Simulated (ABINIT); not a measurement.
**GaS (P6_3/mmc): G0W0 in ABINIT against the bands in the screening**

Wanted: the cheapest bands in the screening that holds the gap of GaS (P6_3/mmc).

Method: PBE and many-body steps on it, plane waves, in ABINIT 10.8.3.

Report form: the programs' logs are mostly left out.

## (1) Starting point

Symmetry: P6_3/mmc, No. 194, hexagonal system. The conventional cell has a = 3.585 Å, b = 3.585 Å, c = 15.500 Å, α = 90.00°, β = 90.00°, γ = 120.00°. Nearest to Ga lie 3 S at 2.34 Å and 1 Ga at 2.48 Å. S has 3 Ga at 2.34 Å nearest. Farther neighbours and most contacts between anions are not listed.

Coordinates:

```cif
data_structure
_symmetry_space_group_name_H-M 'P 1'
_symmetry_Int_Tables_number 1
_cell_length_a 3.5850
_cell_length_b 3.5850
_cell_length_c 15.5000
_cell_angle_alpha 90.000
_cell_angle_beta 90.000
_cell_angle_gamma 120.000
_cell_volume 172.52
loop_
_atom_site_label
_atom_site_type_symbol
_atom_site_fract_x
_atom_site_fract_y
_atom_site_fract_z
_atom_site_occupancy
Ga1 Ga 0.33333 0.66667 0.17000 1
Ga2 Ga 0.66667 0.33333 0.67000 1
Ga3 Ga 0.33333 0.66667 0.33000 1
Ga4 Ga 0.66667 0.33333 0.83000 1
S5 S 0.33333 0.66667 0.60000 1
S6 S 0.66667 0.33333 0.10000 1
S7 S 0.33333 0.66667 0.90000 1
S8 S 0.66667 0.33333 0.40000 1
```

The cell and positions come from the Crystallography Open Database and are kept as given unless a step says otherwise.

## (2) Screening, 3×3×1 mesh, 46 bands, screening to 106.1 eV

This step: ABINIT 10.8.3; RPA screening on PBE, plane waves, norm-conserving pseudopotentials.

The RPA dielectric matrix is built and inverted for each q.

The input, run.abi:

```
acell 3*1.0 Angstrom
rprim 
  3.585000000019 -0.000000000004 0.000000000000
  -1.792500000006 3.104701072586 0.000000000000
  0.000000000000 0.000000000000 15.500000000000
ntypat 2
znucl 31 16
natom 8
typat 1 1 1 1 2 2 2 2
xred 
  0.333333333333 0.666666666667 0.170000000000
  0.666666666667 0.333333333333 0.670000000000
  0.333333333333 0.666666666667 0.330000000000
  0.666666666667 0.333333333333 0.830000000000
  0.333333333333 0.666666666667 0.600000000000
  0.666666666667 0.333333333333 0.100000000000
  0.333333333333 0.666666666667 0.900000000000
  0.666666666667 0.333333333333 0.400000000000
pp_dirpath "pseudos"
pseudos "Ga.upf, S.upf"
ecut 36
ngkpt 3 3 1
nshiftk 1
shiftk 0 0 0
kptopt 1
chksymbreak 0
istwfk *1
occopt 1
irdwfk 1
optdriver 3
nband 46
ecuteps 3.9
inclvkb 2
awtr 1
symchi 1
indata_prefix "in"
outdata_prefix "out"
tmpdata_prefix "tmp"
```

Command:

```bash
$ OMP_NUM_THREADS=1 mpirun -n 8 abinit run.abi > log
```

Run time: 13 s. Hardware: 8 MPI ranks of AMD EPYC 7R43, shared host; peak memory 2.1 GiB; 99 s of CPU time.

Numbers from this step:

```yaml
eps_infinity_with_local_fields_on_this_mesh_along_the_program_s_q_direction: 9.057
the_same_without_local_fields: 10.07
plasma_frequency: 24.65 eV
plane_waves_in_the_screening_matrix: 393
```

Local fields lower ε∞ by 10 %. On a Γ-centred mesh this coarse the value itself is usually too large, while a short band sum pulls it down.

## (3) 46 bands

This step: G0W0 on PBE, plane waves, norm-conserving pseudopotentials.

run.abi, as its differences from that of step 2:

```diff
@@ -29,8 +29,15 @@
 irdwfk 1
-optdriver 3
-nband 46
+optdriver 4
+nband 137
+gwcalctyp 0
+ecutsigx 36
+symsigma 1
+nkptgw 1
+kptgw 
+  0.0000000000 0.0000000000 0.0000000000
+bdgw 
+  36 40
 ecuteps 3.9
-inclvkb 2
-awtr 1
-symchi 1
+irdscr 1
+ppmodel 1
 indata_prefix "in"
```

Run time: 13 s. Hardware: 8 MPI ranks; peak memory 1.9 GiB.

This step gave:

| Item | Value |
| --- | --- |
| G0W0 gap on the points computed | 3.193 eV |
| starting gap on the mesh | 1.651 eV |
| k of the valence top | 0, 0, 0 |
| k of the conduction bottom | 0, 0, 0 |
| Z at the valence top | 0.778 |
| Z at the conduction bottom | 0.795 |
| least direct G0W0 gap on the computed points | 3.193 eV |

## (4) Screening, 3×3×1 mesh, 60 bands, screening to 106.1 eV

This step: RPA screening on PBE, plane waves, norm-conserving pseudopotentials.

run.abi, as its differences from that of step 3:

```diff
@@ -29,15 +29,8 @@
 irdwfk 1
-optdriver 4
-nband 137
-gwcalctyp 0
-ecutsigx 36
-symsigma 1
-nkptgw 1
-kptgw 
-  0.0000000000 0.0000000000 0.0000000000
-bdgw 
-  36 40
+optdriver 3
+nband 60
 ecuteps 3.9
-irdscr 1
-ppmodel 1
+inclvkb 2
+awtr 1
+symchi 1
 indata_prefix "in"
```

Elapsed: 19 s, on 8 MPI ranks; peak memory 2.4 GiB.

Numbers from this step:

```yaml
eps_infinity_with_local_fields_on_this_mesh_along_the_program_s_q_direction: 9.529
the_same_without_local_fields: 10.92
plasma_frequency: 24.65 eV
plane_waves_in_the_screening_matrix: 393
```

## (5) 60 bands

The self-energy is evaluated for the states that the input lists, and the levels follow from it, in one-shot runs by the linearised quasiparticle equation.

This step: G0W0 on PBE, plane waves, norm-conserving pseudopotentials.

run.abi, as its differences from that of step 4:

```diff
@@ -29,8 +29,15 @@
 irdwfk 1
-optdriver 3
-nband 60
+optdriver 4
+nband 137
+gwcalctyp 0
+ecutsigx 36
+symsigma 1
+nkptgw 1
+kptgw 
+  0.0000000000 0.0000000000 0.0000000000
+bdgw 
+  36 40
 ecuteps 3.9
-inclvkb 2
-awtr 1
-symchi 1
+irdscr 1
+ppmodel 1
 indata_prefix "in"
```

The job ended after 12 s (8 MPI ranks; peak memory 1.9 GiB; 96 s of CPU time).

This step gave:

```
G0W0 gap on the points computed              : 2.74 eV
starting gap on the mesh                     : 1.651 eV
k of the valence top                         : 0, 0, 0
k of the conduction bottom                   : 0, 0, 0
Z at the valence top                         : 0.779
Z at the conduction bottom                   : 0.794
least direct G0W0 gap on the computed points : 2.74 eV
```

The gap on the mesh goes from 1.65 eV to 2.74 eV, a correction of +1.09 eV.

## (6) Screening, 3×3×1 mesh, 137 bands, screening to 106.1 eV

This step: RPA screening on PBE, plane waves, norm-conserving pseudopotentials.

run.abi, as its differences from that of step 5:

```diff
@@ -29,15 +29,8 @@
 irdwfk 1
-optdriver 4
+optdriver 3
 nband 137
-gwcalctyp 0
-ecutsigx 36
-symsigma 1
-nkptgw 1
-kptgw 
-  0.0000000000 0.0000000000 0.0000000000
-bdgw 
-  36 40
 ecuteps 3.9
-irdscr 1
-ppmodel 1
+inclvkb 2
+awtr 1
+symchi 1
 indata_prefix "in"
```

The job ended after 84 s (8 MPI ranks; peak memory 2.8 GiB; 11 min of CPU time).

Numbers from this step:

| Property | Result |
| --- | --- |
| ε∞ with local fields, on this mesh, along the program's q direction | 9.668 |
| the same without local fields | 11.06 |
| plasma frequency | 24.65 eV |
| plane waves in the screening matrix | 393 |

## (7) 137 bands

This step: G0W0 on PBE, plane waves, norm-conserving pseudopotentials.

run.abi, as its differences from that of step 6:

```diff
@@ -29,8 +29,15 @@
 irdwfk 1
-optdriver 3
+optdriver 4
 nband 137
+gwcalctyp 0
+ecutsigx 36
+symsigma 1
+nkptgw 1
+kptgw 
+  0.0000000000 0.0000000000 0.0000000000
+bdgw 
+  36 40
 ecuteps 3.9
-inclvkb 2
-awtr 1
-symchi 1
+irdscr 1
+ppmodel 1
 indata_prefix "in"
```

The job ended after 17 s (8 MPI ranks; peak memory 1.9 GiB).

This step gave:

- G0W0 gap on the points computed: 2.556 eV
- starting gap on the mesh: 1.651 eV
- k of the valence top: 0, 0, 0
- k of the conduction bottom: 0, 0, 0
- least direct G0W0 gap on the computed points: 2.556 eV

Against the run before, the gap moves by −0.184 eV.

## (8) Screening, 3×3×1 mesh, 267 bands, screening to 106.1 eV

This step: RPA screening on PBE, plane waves, norm-conserving pseudopotentials.

run.abi, as its differences from that of step 7:

```diff
@@ -29,15 +29,8 @@
 irdwfk 1
-optdriver 4
-nband 137
-gwcalctyp 0
-ecutsigx 36
-symsigma 1
-nkptgw 1
-kptgw 
-  0.0000000000 0.0000000000 0.0000000000
-bdgw 
-  36 40
+optdriver 3
+nband 267
 ecuteps 3.9
-irdscr 1
-ppmodel 1
+inclvkb 2
+awtr 1
+symchi 1
 indata_prefix "in"
```

Elapsed: 1.9 min, on 8 MPI ranks; peak memory 3.4 GiB.

Numbers from this step:

- ε∞ with local fields, on this mesh, along the program's q direction: 9.712
- the same without local fields: 11.09
- plasma frequency: 24.65 eV
- plane waves in the screening matrix: 393

## (9) 267 bands

This step: G0W0 on PBE, plane waves, norm-conserving pseudopotentials.

run.abi, as its differences from that of step 8:

```diff
@@ -29,8 +29,15 @@
 irdwfk 1
-optdriver 3
-nband 267
+optdriver 4
+nband 137
+gwcalctyp 0
+ecutsigx 36
+symsigma 1
+nkptgw 1
+kptgw 
+  0.0000000000 0.0000000000 0.0000000000
+bdgw 
+  36 40
 ecuteps 3.9
-inclvkb 2
-awtr 1
-symchi 1
+irdscr 1
+ppmodel 1
 indata_prefix "in"
```

Run time: 13 s. Hardware: 8 MPI ranks; peak memory 1.9 GiB.

Numbers from this step:

```
G0W0 gap on the points computed              : 2.526 eV
starting gap on the mesh                     : 1.651 eV
k of the valence top                         : 0, 0, 0
k of the conduction bottom                   : 0, 0, 0
least direct G0W0 gap on the computed points : 2.526 eV
```

Against the run before, the gap moves by −0.030 eV.

## (10) Side by side

Times are wall times on 8 MPI ranks of AMD EPYC 7R43, shared host, good to a factor of about two. A run's time includes the screening step that it read.

| run | mesh | bands | screening cutoff (eV) | DFT gap (eV) | gap on the mesh (eV) | direct (eV) | ε∞ used | time |
| --- | --- | --- | --- | --- | --- | --- | --- | --- |
| 46 bands | 3×3×1 | 137 | 106.1 | 1.651 | 3.193 | 3.193 | 9.06 | 26 s |
| 60 bands | 3×3×1 | 137 | 106.1 | 1.651 | 2.740 | 2.740 | 9.53 | 31 s |
| 137 bands | 3×3×1 | 137 | 106.1 | 1.651 | 2.556 | 2.556 | 9.67 | 1.7 min |
| 267 bands | 3×3×1 | 137 | 106.1 | 1.651 | 2.526 | 2.526 | 9.71 | 2.1 min |

## (11) Outcome

```yaml
46_bands: 3.193 eV
60_bands: 2.740 eV
137_bands: 2.556 eV
267_bands: 2.526 eV
known_limits: not at the basis limit; exchange with frozen shells missing; no spin-orbit coupling; coarse k mesh
```

What this shows: The setting moved: bands in the screening. From 46 bands to 267 bands the gap moves by −0.67 eV, for 4.8 times the time. The last step still moves it by −0.030 eV. Bands and screening cutoff are coupled, so a series along one setting does not show full convergence. Bands and cutoff are finite, so the gap is not at the basis limit. The miss can reach some tenths of an eV and take either sign; the mesh is an error of its own. In the G0W0 runs levels were corrected at 1 k point alone, so a gap called «on the mesh» is the least over those, and an edge elsewhere would be missed. The 3×3×1 mesh is coarse for this cell, which bears on the long-range parts of exchange and screening. The norm-conserving file of at least one element keeps a d shell over frozen s and p shells of the same row. Exchange with those shells is missing from the self-energy, an error of 0.3 to 0.9 eV in cases checked, whose sign depends on which edge lies on those atoms. The many-body steps are scalar-relativistic: spin-orbit coupling is not in them.

[Paths, hosts, dates, memory and timing lines, banners, echoed tables and standing remarks are left out of the program output.]

[Logs are printed without paths, hosts, clocks, repeated set-up lines and the standing remarks that a program may print on its own settings, such as how far it seeks lower states.]

[Runs of the session that timed out or met a known fault of the program may be left out.]

[Hosts, paths, dates, database ids (printed as entryN), source tags and the programs' standing remarks are cut or masked in the printed files.]

[G0W0 gaps are taken among the corrected bands and points alone; a level outside them can change the order at an edge.]

[Where the unnamed code stands beside ABINIT at settings called matched, ABINIT's density can come from a denser mesh and the files from another edition; pairs whose starting gaps differed by over 0.03 eV were left out, so agreement reads better than it is.]
